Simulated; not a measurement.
# CaO (Fm-3m): Y_Ca, q = +1

Wanted: the geometry of Y_Ca at charge +1 in CaO (Fm-3m), and the states that it brings. We take a cell of 54 host atoms with 1 Ca taken out and 1 Y put in.

Program: an electronic-structure code. Level of theory: plane-wave PAW DFT, r2SCAN; relaxation and single points of a defect supercell at fixed charge in a uniform background. Results are calculated unless marked as measured.

## Step 1: The structure

The cell holds 54 atoms: 26 Ca, 27 O and 1 Y. Cell: a = 10.173 Å, b = 10.173 Å, c = 10.173 Å, α = 60.0°, β = 60.0°, γ = 60.0°. It derives from CaO (space group Fm-3m). Nearest the centre at fractional (0.667, 0.667, 0.333): Y51 at 0.00 Å, O28 at 2.40 Å, O44 at 2.40 Å, O32 at 2.40 Å, O34 at 2.40 Å, O46 at 2.40 Å, O50 at 2.40 Å, Ca21 at 3.39 Å. The cell carries charge +1.

Structure file:

```xyz
54
Lattice="0.0000 7.1931 7.1931 7.1931 0.0000 7.1931 7.1931 7.1931 0.0000" Properties=species:S:1:pos:R:3 pbc="T T T"
Ca    0.0000    0.0000    0.0000
O     2.3977    2.3977    2.3977
Ca    2.3977    2.3977    0.0000
O     4.7954    4.7954    2.3977
Ca    4.7954    4.7954    0.0000
O     7.1931    7.1931    2.3977
Ca    2.3977    0.0000    2.3977
O     4.7954    2.3977    4.7954
Ca    4.7954    2.3977    2.3977
O     7.1931    4.7954    4.7954
Ca    7.1931    4.7954    2.3977
O     9.5908    7.1931    4.7954
Ca    4.7954    0.0000    4.7954
O     7.1931    2.3977    7.1931
Ca    7.1931    2.3977    4.7954
O     9.5908    4.7954    7.1931
Ca    9.5908    4.7954    4.7954
O    11.9885    7.1931    7.1931
Ca    0.0000    2.3977    2.3977
O     2.3977    4.7954    4.7954
Ca    2.3977    4.7954    2.3977
O     4.7954    7.1931    4.7954
Ca    4.7954    7.1931    2.3977
O     7.1931    9.5908    4.7954
Ca    2.3977    2.3977    4.7954
O     4.7954    4.7954    7.1931
Ca    4.7954    4.7954    4.7954
O     7.1931    7.1931    7.1931
Ca    7.1931    7.1931    4.7954
O     9.5908    9.5908    7.1931
Ca    4.7954    2.3977    7.1931
O     7.1931    4.7954    9.5908
Ca    7.1931    4.7954    7.1931
O     9.5908    7.1931    9.5908
Ca    9.5908    7.1931    7.1931
O    11.9885    9.5908    9.5908
Ca    0.0000    4.7954    4.7954
O     2.3977    7.1931    7.1931
Ca    2.3977    7.1931    4.7954
O     4.7954    9.5908    7.1931
Ca    4.7954    9.5908    4.7954
O     7.1931   11.9885    7.1931
Ca    2.3977    4.7954    7.1931
O     4.7954    7.1931    9.5908
Ca    4.7954    7.1931    7.1931
O     7.1931    9.5908    9.5908
Ca    7.1931    9.5908    7.1931
O     9.5908   11.9885    9.5908
Ca    4.7954    4.7954    9.5908
O     7.1931    7.1931   11.9885
Y     7.1931    7.1931    9.5908
O     9.5908    9.5908   11.9885
Ca    9.5908    9.5908    9.5908
O    11.9885   11.9885   11.9885
```

Screening for the image-charge correction: ε∞ = 3.85, ε0 = 16.67, computed on the host (DFPT, PBEsol, on the r2SCAN cell), and a cell off the functional's own equilibrium shifts the ionic part.

The cell's shortest repeat is 10.2 Å.

## Step 2: Relaxation, r2SCAN

Each atom starts 0.05 Å or so off its site in a random direction: a symmetric start keeps its symmetry, and would miss off-centre moves and Jahn–Teller distortions. Forces are taken at one point at (¼, ¼, ¼). The cell holds 1 electron fewer than the neutral one, with a uniform background that keeps it neutral on the whole.

File qp1.relax/input.yaml:

```yaml
crystal:
  lattice:
    - [0.0, 2.39769239, 2.39769239]
    - [2.39769239, 0.0, 2.39769239]
    - [2.39769239, 2.39769239, 0.0]
  atoms:
    - { symbol: Ca, position: [0.0, 0.0, 0.0] }
    - { symbol: O, position: [0.5, 0.5, 0.5] }
  supercell: [3, 3, 3]
  defects: [{ substitution: { at: 50, symbol: "Y" } }]
total_charge: 1
basis:
  ecutwfc: 500
  xc_grid: 2
hamiltonian:
  xc: r2scan
  pseudopotentials: { kind: paw, paw: { folder: soft_1 } }
kpoints:
  mp_grid: { grid: [1, 1, 1], shift: [0.25, 0.25, 0.25] }
scf:
  occupations: { method: fixed }
  max_iter: 100
output:
  forces: true
  charged_corrections: { epsilon: 3.85, static_epsilon: 16.67 }
relax:
  f_tol: 0.02
  max_steps: 80
  random_displacement: { amplitude: 0.05, seed: 7270 }
checkpoint:
  write: "../qp1.relax.run"
  compress: false
  write_wavefunctions: true
  write_every: 100000
```

On the command line:

```bash
$ dft run input.yaml --threads 4 --pin off --max-ram 7536MiB --backend cpu --events-out ev --progress --plain --runs-dir out
```

Numbers of over 12 decimals in the logs are rounded to 6 here.

The program printed:

```text
[... repeated set-up lines and file paths are left out, and long positions are rounded to six places ...]
Engine: dft, aarch64-unknown-linux-gnu
Pseudopotentials: kind: paw
Pseudopotential: Ca, paw, valence charge 10, recommended cutoff 500 eV (meta_gga), soft_1/Ca.paw
Pseudopotential: O, paw, valence charge 6, recommended cutoff 500 eV (meta_gga), soft_1/O.paw
Pseudopotential: Y, paw, valence charge 11, recommended cutoff 500 eV (meta_gga), soft_1/Y.paw
Functional definition: r2SCAN
  parameter k0 = 0.174
  parameter k1 = 0.065
  parameter a1 = 4.9479
  exchange = r2scan_x(k0 = k0, k1 = k1, a1 = a1)
  correlation = r2scan_c
Crystal: 54 atoms, lattice volume = 744.345 Å³
Basis set: ecut = 500 eV, 18883 PW (Γ), exchange–correlation on 150×150×150 points (8 copies of the dense FFT grid, shifted against one another)
Bands: 270, of which v1, the nominal top of the filled ones, is band 216 counted from 1 (215 counted from 0)
Symmetry: 1 space group operations
k-points: 1
Non-local potential: Ca, projectors of the file, l = 0: 3, l = 1: 2, l = 2: 2
Non-local potential: O, projectors of the file, l = 0: 2, l = 1: 2, l = 2: 1
Non-local potential: Y, projectors of the file, l = 0: 3, l = 1: 2, l = 2: 2, l = 3: 1
PAW form: soft (Blöchl's): semilocal exchange-correlation on the pseudo side does not see the compensation charge
PAW frozen core: Ca, regenerated for the run's functional (the file was generated under x = pbe(κ = 0.804, μ = 0.219515), c = pbe(β = 0.066725))
PAW frozen core: O, regenerated for the run's functional (the file was generated under x = pbe(κ = 0.804, μ = 0.219515), c = pbe(β = 0.066725))
PAW frozen core: Y, regenerated for the run's functional (the file was generated under x = pbe(κ = 0.804, μ = 0.219515), c = pbe(β = 0.066725))
PAW one-centre angular grid: Ca, 302 points (default); XC on 160 Gauss nodes
PAW one-centre angular grid: O, 302 points (default); XC on 160 Gauss nodes
PAW one-centre angular grid: Y, 590 points (default); XC on 160 Gauss nodes
Initial density: superposition of atomic densities (chi_scale 0.1, normalization cell, long waves kept (reshape's long-wave potential 0.05 eV rms))
Initial wavefunctions: pseudopotential atomic-orbital guess
Functional: x = r2scan, c = r2scan; τ floored in thin density (d = 2e-4 eV/Å³)
SCF iter   1: F=—  HF=-66692.642865 eV  |F-HF|=—  |Δ(HF+E_count)|=         —  Δρ=8.37e-2  dr2=4.67e1  dr2_τ=1.17e0  ethr=3.10e-3  ⟨swp⟩=6.0  Hψ=836  notcnv=0  defer=54
preconditioner: auto → Resta (q_TF=auto, 2.492 Å⁻¹)  ε∞=3.1  [insulator: Δε(μ)=3.275 eV  Ē_g=18.284 eV  n_scr=180 (ndim 8)  ℏωp=26.5 eV  f_vac=0.000  ε∞_Penn≈3.1]
SCF iter   2: F=—  HF=-66687.945785 eV  |F-HF|=—  |Δ(HF+E_count)|=    4.70e0  Δρ=3.48e-2  dr2=1.06e1  dr2_τ=1.34e0  ethr=3.10e-3  ⟨swp⟩=4.0  Hψ=527  notcnv=0  defer=51
SCF iter   3: F=—  HF=-66687.700995 eV  |F-HF|=—  |Δ(HF+E_count)|=   2.45e-1  Δρ=1.77e-2  dr2=2.31e0  dr2_τ=1.95e-1  ethr=2.46e-3  ⟨swp⟩=4.0  Hψ=386  notcnv=0  defer=49
SCF iter   4: F=—  HF=-66688.507438 eV  |F-HF|=—  |Δ(HF+E_count)|=   8.06e-1  Δρ=7.24e-3  dr2=4.56e-1  dr2_τ=1.63e-2  ethr=5.35e-4  ⟨swp⟩=3.0  Hψ=294  notcnv=0  defer=51
SCF iter   5: F=—  HF=-66688.562663 eV  |F-HF|=—  |Δ(HF+E_count)|=   5.52e-2  Δρ=1.73e-3  dr2=2.29e-2  dr2_τ=1.33e-3  ethr=1.06e-4  ⟨swp⟩=5.0  Hψ=446  notcnv=0  defer=52
SCF iter   6: F=—  HF=-66688.563518 eV  |F-HF|=—  |Δ(HF+E_count)|=   8.55e-4  Δρ=5.52e-4  dr2=2.00e-3  dr2_τ=2.07e-4  ethr=5.30e-6  ⟨swp⟩=3.0  Hψ=413  notcnv=0  defer=52
SCF iter   7: F=—  HF=-66688.565028 eV  |F-HF|=—  |Δ(HF+E_count)|=   1.51e-3  Δρ=1.04e-4  dr2=4.22e-5  dr2_τ=8.50e-6  ethr=4.64e-7  ⟨swp⟩=2.0  Hψ=379  notcnv=0  defer=52
SCF iter   8: F=-66688.565055 eV  HF=-66688.565056 eV  |F-HF|=1.57e-6  |Δ(HF+E_count)|=   2.85e-5  Δρ=2.86e-5  dr2=4.18e-6  dr2_τ=6.64e-7  ethr=2.31e-9  ⟨swp⟩=4.0  Hψ=787  notcnv=0
SCF 1 converged in 8 iterations: F = -66688.565055 eV  dr2 = 4.18e-6
  greatest PAW one-centre occupation: 0.996 electrons in one spin orbital (limit 2), on the Y atom at site 50 (counted from 0), in its partial waves of l = 0
relax step   1: F+E_penalty+E_count = -66688.56505485 eV  Δ(F+E_penalty+E_count) = +0.000e0 eV  max|allowed force component| = 1.801e0 eV/Å  Δτ_max = 0.0000 Å  (8 SCF iters, dr2 threshold 1.00e-5 eV, accepted)
[... the SCF cycles and remarks between the steps are left out from here to the last step ...]
relax step   2: F+E_penalty+E_count = -66688.91214452 eV  Δ(F+E_penalty+E_count) = -3.471e-1 eV  max|allowed force component| = 1.360e0 eV/Å  Δτ_max = 0.1975 Å  (6 SCF iters, dr2 threshold 1.00e-4 eV, accepted)
relax step   3: F+E_penalty+E_count = -66689.72581593 eV  Δ(F+E_penalty+E_count) = -8.137e-1 eV  max|allowed force component| = 5.566e-2 eV/Å  Δτ_max = 0.0864 Å  (6 SCF iters, dr2 threshold 1.00e-4 eV, accepted)
relax step   4: F+E_penalty+E_count = -66689.72581954 eV  Δ(F+E_penalty+E_count) = -3.606e-6 eV  max|allowed force component| = 5.536e-2 eV/Å  Δτ_max = 0.0000 Å  (4 SCF iters, accepted)
SCF iter   1: F=—  HF=-66689.721841 eV  |F-HF|=—  |Δ(HF+E_count)|=         —  Δρ=5.28e-4  dr2=2.24e-3  dr2_τ=2.51e-2  ethr=7.27e-6  ⟨swp⟩=5.0  Hψ=481  notcnv=0  defer=52
SCF iter   2: F=—  HF=-66689.726937 eV  |F-HF|=—  |Δ(HF+E_count)|=   5.10e-3  Δρ=2.48e-4  dr2=5.22e-4  dr2_τ=4.72e-5  ethr=5.19e-7  ⟨swp⟩=2.0  Hψ=505  notcnv=0  defer=52
SCF iter   3: F=—  HF=-66689.726828 eV  |F-HF|=—  |Δ(HF+E_count)|=   1.10e-4  Δρ=1.37e-4  dr2=1.07e-4  dr2_τ=1.85e-5  ethr=1.21e-7  ⟨swp⟩=2.0  Hψ=408  notcnv=0  defer=51
SCF iter   4: F=—  HF=-66689.726831 eV  |F-HF|=—  |Δ(HF+E_count)|=   3.18e-6  Δρ=3.62e-5  dr2=5.83e-6  dr2_τ=1.29e-6  ethr=2.49e-8  ⟨swp⟩=2.0  Hψ=330  notcnv=0  defer=48
SCF iter   5: F=—  HF=-66689.728321 eV  |F-HF|=—  |Δ(HF+E_count)|=   1.49e-3  Δρ=7.90e-6  dr2=5.32e-7  dr2_τ=1.09e-7  ethr=1.35e-9  ⟨swp⟩=2.0  Hψ=408  notcnv=0  defer=48
SCF iter   6: F=-66689.728321 eV  HF=-66689.728321 eV  |F-HF|=2.09e-8  |Δ(HF+E_count)|=   8.64e-8  Δρ=2.95e-6  dr2=3.88e-8  dr2_τ=4.54e-9  ethr=2.31e-11  ⟨swp⟩=4.0  Hψ=718  notcnv=0
SCF 5 converged in 6 iterations: F = -66689.728321 eV  dr2 = 3.88e-8
relax step   5: F+E_penalty+E_count = -66689.72832126 eV  Δ(F+E_penalty+E_count) = -2.502e-3 eV  max|allowed force component| = 5.220e-3 eV/Å  Δτ_max = 0.0079 Å  (6 SCF iters, accepted)
NSCF: frozen V_eff on 1 k-points
the band table was solved once a step of the walk had ended and its energy, with any forces and stress, was formed, with the checks that follow a solve (1248 applications of the Hamiltonian). They found nothing against the state; [...]
iter 1 solved again at ethr=9.02e-12 eV; its pass at ethr=3.10e-3 eV (dr2=3.90e-8 eV) is discarded
SCF iter   1: F=—  HF=-66689.728321 eV  |F-HF|=—  |Δ(HF+E_count)|=         —  Δρ=2.95e-6  dr2=3.88e-8  dr2_τ=4.55e-9  ethr=9.02e-12  ⟨swp⟩=1.0  Hψ=751  notcnv=0
SCF iter   2: F=-66689.728321 eV  HF=-66689.728321 eV  |F-HF|=9.46e-9  |Δ(HF+E_count)|=   1.71e-8  Δρ=1.69e-6  dr2=1.37e-8  dr2_τ=1.72e-9  ethr=8.99e-12  ⟨swp⟩=3.0  Hψ=571  notcnv=0
SCF 6 converged in 2 iterations: F = -66689.728321 eV  dr2 = 1.37e-8
NSCF: frozen V_eff on 1 k-points
the band table was solved once a step of the walk had ended and its energy, with any forces and stress, was formed, with the checks that follow a solve (882 applications of the Hamiltonian). They found nothing against the state; [...]
SCF converged after 2 iterations
Free energy (F): -66689.728321 eV
Harris-Foulkes:  -66689.728321 eV  (|F-HF|=9.46e-9)
Internal energy: -66689.728321 eV  (E = F + TS)
E sigma→0 (E₀):  -66689.728321 eV
Fermi energy:    7.482910 eV
--- Per-component energies (eV) ---
  E_band       = -2997.666921
  E_kinetic    = 11571.264156
  E_local      = -23810.169151  (includes V_loc(G=0)·N_el)
  E_nonlocal   = 3748.306972
  E_hartree    = 7904.456409
  E_xc         = -5444.672114
  E_vxc        = -7736.345406  (∫ρ·V_xc dr)
  E_paw        = -29925.139752  (= ΣΔE_a)
  E_vpaw       = -3053.550388  (= ΣTr[D̂ρ^β])
  E_aug_tail   = 0.007171  (compensation charges beyond the density's cutoff)
  E_vtau       = 473.907062  (kinetic-family band-sum trace: ∫τ·v_τ [+ j·A + Jᵃ·Aᵃ] dr)
  E_ewald      = -30727.028346
  E_core_change = -6.753667  (= ΣΔE_core)
  E_smearing   = -0.000000  (= −TS)
  E_closure    = 0.000000  (closes the sum)
  E_deformation_potential = 19.450700  (in the stress; not in F)
  Σ components = -66689.728321   (vs F -66689.728321, Δ=0.00e0)
--- Forces (eV/Å), atoms counted from 1 ---
  atom   1  Ca    -0.00212512    -0.00217342     0.00410378
  atom   2  O     -0.00237687    -0.00236158     0.00026120
  [... 25 atoms left out ...]
  atom  28  O     -0.00152271     0.00079843     0.00492472
  [... 3 atoms left out ...]
  atom  32  O     -0.00006659     0.00404384     0.00084547
  atom  33  Ca    -0.00185145    -0.00007597     0.00038360
  atom  34  O     -0.00642141    -0.00208982     0.00021015
  atom  35  Ca     0.00049609    -0.00124481     0.00131574
  [... 8 atoms left out ...]
  atom  44  O      0.00292890    -0.00024766    -0.00039311
  atom  45  Ca     0.00048070    -0.00131006     0.00126731
  atom  46  O     -0.00132874    -0.00623042    -0.00067069
  [... 3 atoms left out ...]
  atom  50  O     -0.00083649    -0.00158895    -0.00435598
  atom  51  Y     -0.00140675    -0.00116308     0.00095700
  [... 3 atoms left out ...]
  max |Σ_I F_I| component: 7.26e-2 eV/Å
--- Charged-cell corrections in eV (Makov–Payne, q = +1.000 e, ε = 16.670) ---
  F (periodic)     = -66689.728321  (uncorrected; the corrections below are reported, never added to it)
  E_corr1          = +0.137647  (monopole, q²α_M/2εL)
  F Makov-Payne    = -66689.590674  (F + E_corr1; no measured alignment; for a localised charge, not one spread in a band: unchecked)
  no potential alignment in this run, which stands beside a crystal: run the host's input off dft write-host-input, and read the two finished runs by dft place-levels (neither reads a slab, a wire or a sheet, whose cell leaves a vacuum)
--- Band table (eV) ---
  k-point 0: bands = ["-33.3970", "-31.4649", "-31.4264", "-31.4211", [... 262 left out ...] "15.9815", "15.9816", "15.9848", "16.0436"]
--- Relaxed structure (5 steps of the walk, 5 accepted, 0 SCFs on fresh bases) ---
  F+E_penalty+E_count = -66689.72832126 eV   max|allowed force component| = 5.220e-3 eV/Å
  atoms:
    - { symbol: Ca, position: [0.000803, 0.000407, -0.001553] }
    - { symbol: O, position: [0.166998, 0.166623, 0.165180] }
    [... 25 atoms left out ...]
    - { symbol: O, position: [0.506315, 0.505979, 0.492951] }
    [... 3 atoms left out ...]
    - { symbol: O, position: [0.506348, 0.827270, 0.171637] }
    - { symbol: Ca, position: [0.331135, 0.666581, 0.332237] }
    - { symbol: O, position: [0.506303, 0.827243, 0.492941] }
    - { symbol: Ca, position: [0.331125, 0.666589, 0.668097] }
    [... 8 atoms left out ...]
    - { symbol: O, position: [0.827654, 0.505992, 0.171641] }
    - { symbol: Ca, position: [0.666959, 0.330749, 0.332254] }
    - { symbol: O, position: [0.827649, 0.505920, 0.492929] }
    [... 3 atoms left out ...]
    - { symbol: O, position: [0.827631, 0.827236, 0.171608] }
    - { symbol: Y, position: [0.666976, 0.666595, 0.332296] }
    [... 3 atoms left out ...]
```

It took 84 s on 4 threads of Arm Neoverse V1, shared host; peak memory 1.9 GiB.

The steps of the relaxation:

| step | energy less that of the first step (eV) | largest force component (eV/Å) |
| --- | --- | --- |
| 1 | 0.0000 | 1.8007 |
| 2 | -0.3471 | 1.3601 |
| 3 | -1.1608 | 0.0557 |
| 4 | -1.1608 | 0.0554 |
| 5 | -1.1633 | 0.0052 |

The atoms that moved most (Å, from the sites as typed, ahead of the random displacement, the mean shift of all atoms taken out):

| atom | dx | dy | dz | length |
| --- | --- | --- | --- | --- |
| O44 | 0.087 | 0.000 | 0.000 | 0.087 |
| O32 | 0.000 | 0.087 | 0.000 | 0.087 |
| O50 | 0.000 | 0.000 | -0.087 | 0.087 |
| O28 | 0.000 | 0.000 | 0.087 | 0.087 |
| O34 | -0.086 | 0.000 | 0.000 | 0.086 |
| O46 | 0.000 | -0.086 | 0.000 | 0.086 |
| Ca53 | 0.018 | 0.018 | 0.000 | 0.026 |
| Ca33 | 0.000 | -0.018 | -0.018 | 0.026 |

The largest force component ends at 0.0052 eV/Å, within the tolerance of 0.02 eV/Å. The energy fell by 1.16 eV, counted from the randomly displaced start.

Neighbours of Y51 at the end:

| atom | distance (Å) |
| --- | --- |
| O44 | 2.311 |
| O28 | 2.311 |
| O32 | 2.311 |
| O34 | 2.311 |
| O50 | 2.311 |
| O46 | 2.311 |
| Ca35 | 3.416 |
| Ca47 | 3.416 |
| Ca21 | 3.416 |
| Ca9 | 3.416 |
| Ca53 | 3.416 |
| Ca13 | 3.416 |
| Ca37 | 3.417 |
| Ca39 | 3.417 |
| Ca15 | 3.417 |
| Ca45 | 3.417 |

[end of part 1 of 2]

[Logs are printed without paths, hosts, clocks, repeated set-up lines and the standing remarks that a program may print on its own settings, such as how far it seeks lower states.]

[Hosts, paths, dates, database ids (printed as entryN), source tags and the programs' standing remarks are cut or masked in the printed files.]

[A defect's name tells the site on which it was built; relaxed atoms can leave that site.]

[For some hosts the program warned that the k-mesh of the response run may be too coarse for force constants and the static dielectric constant; such warnings are not shown here.]
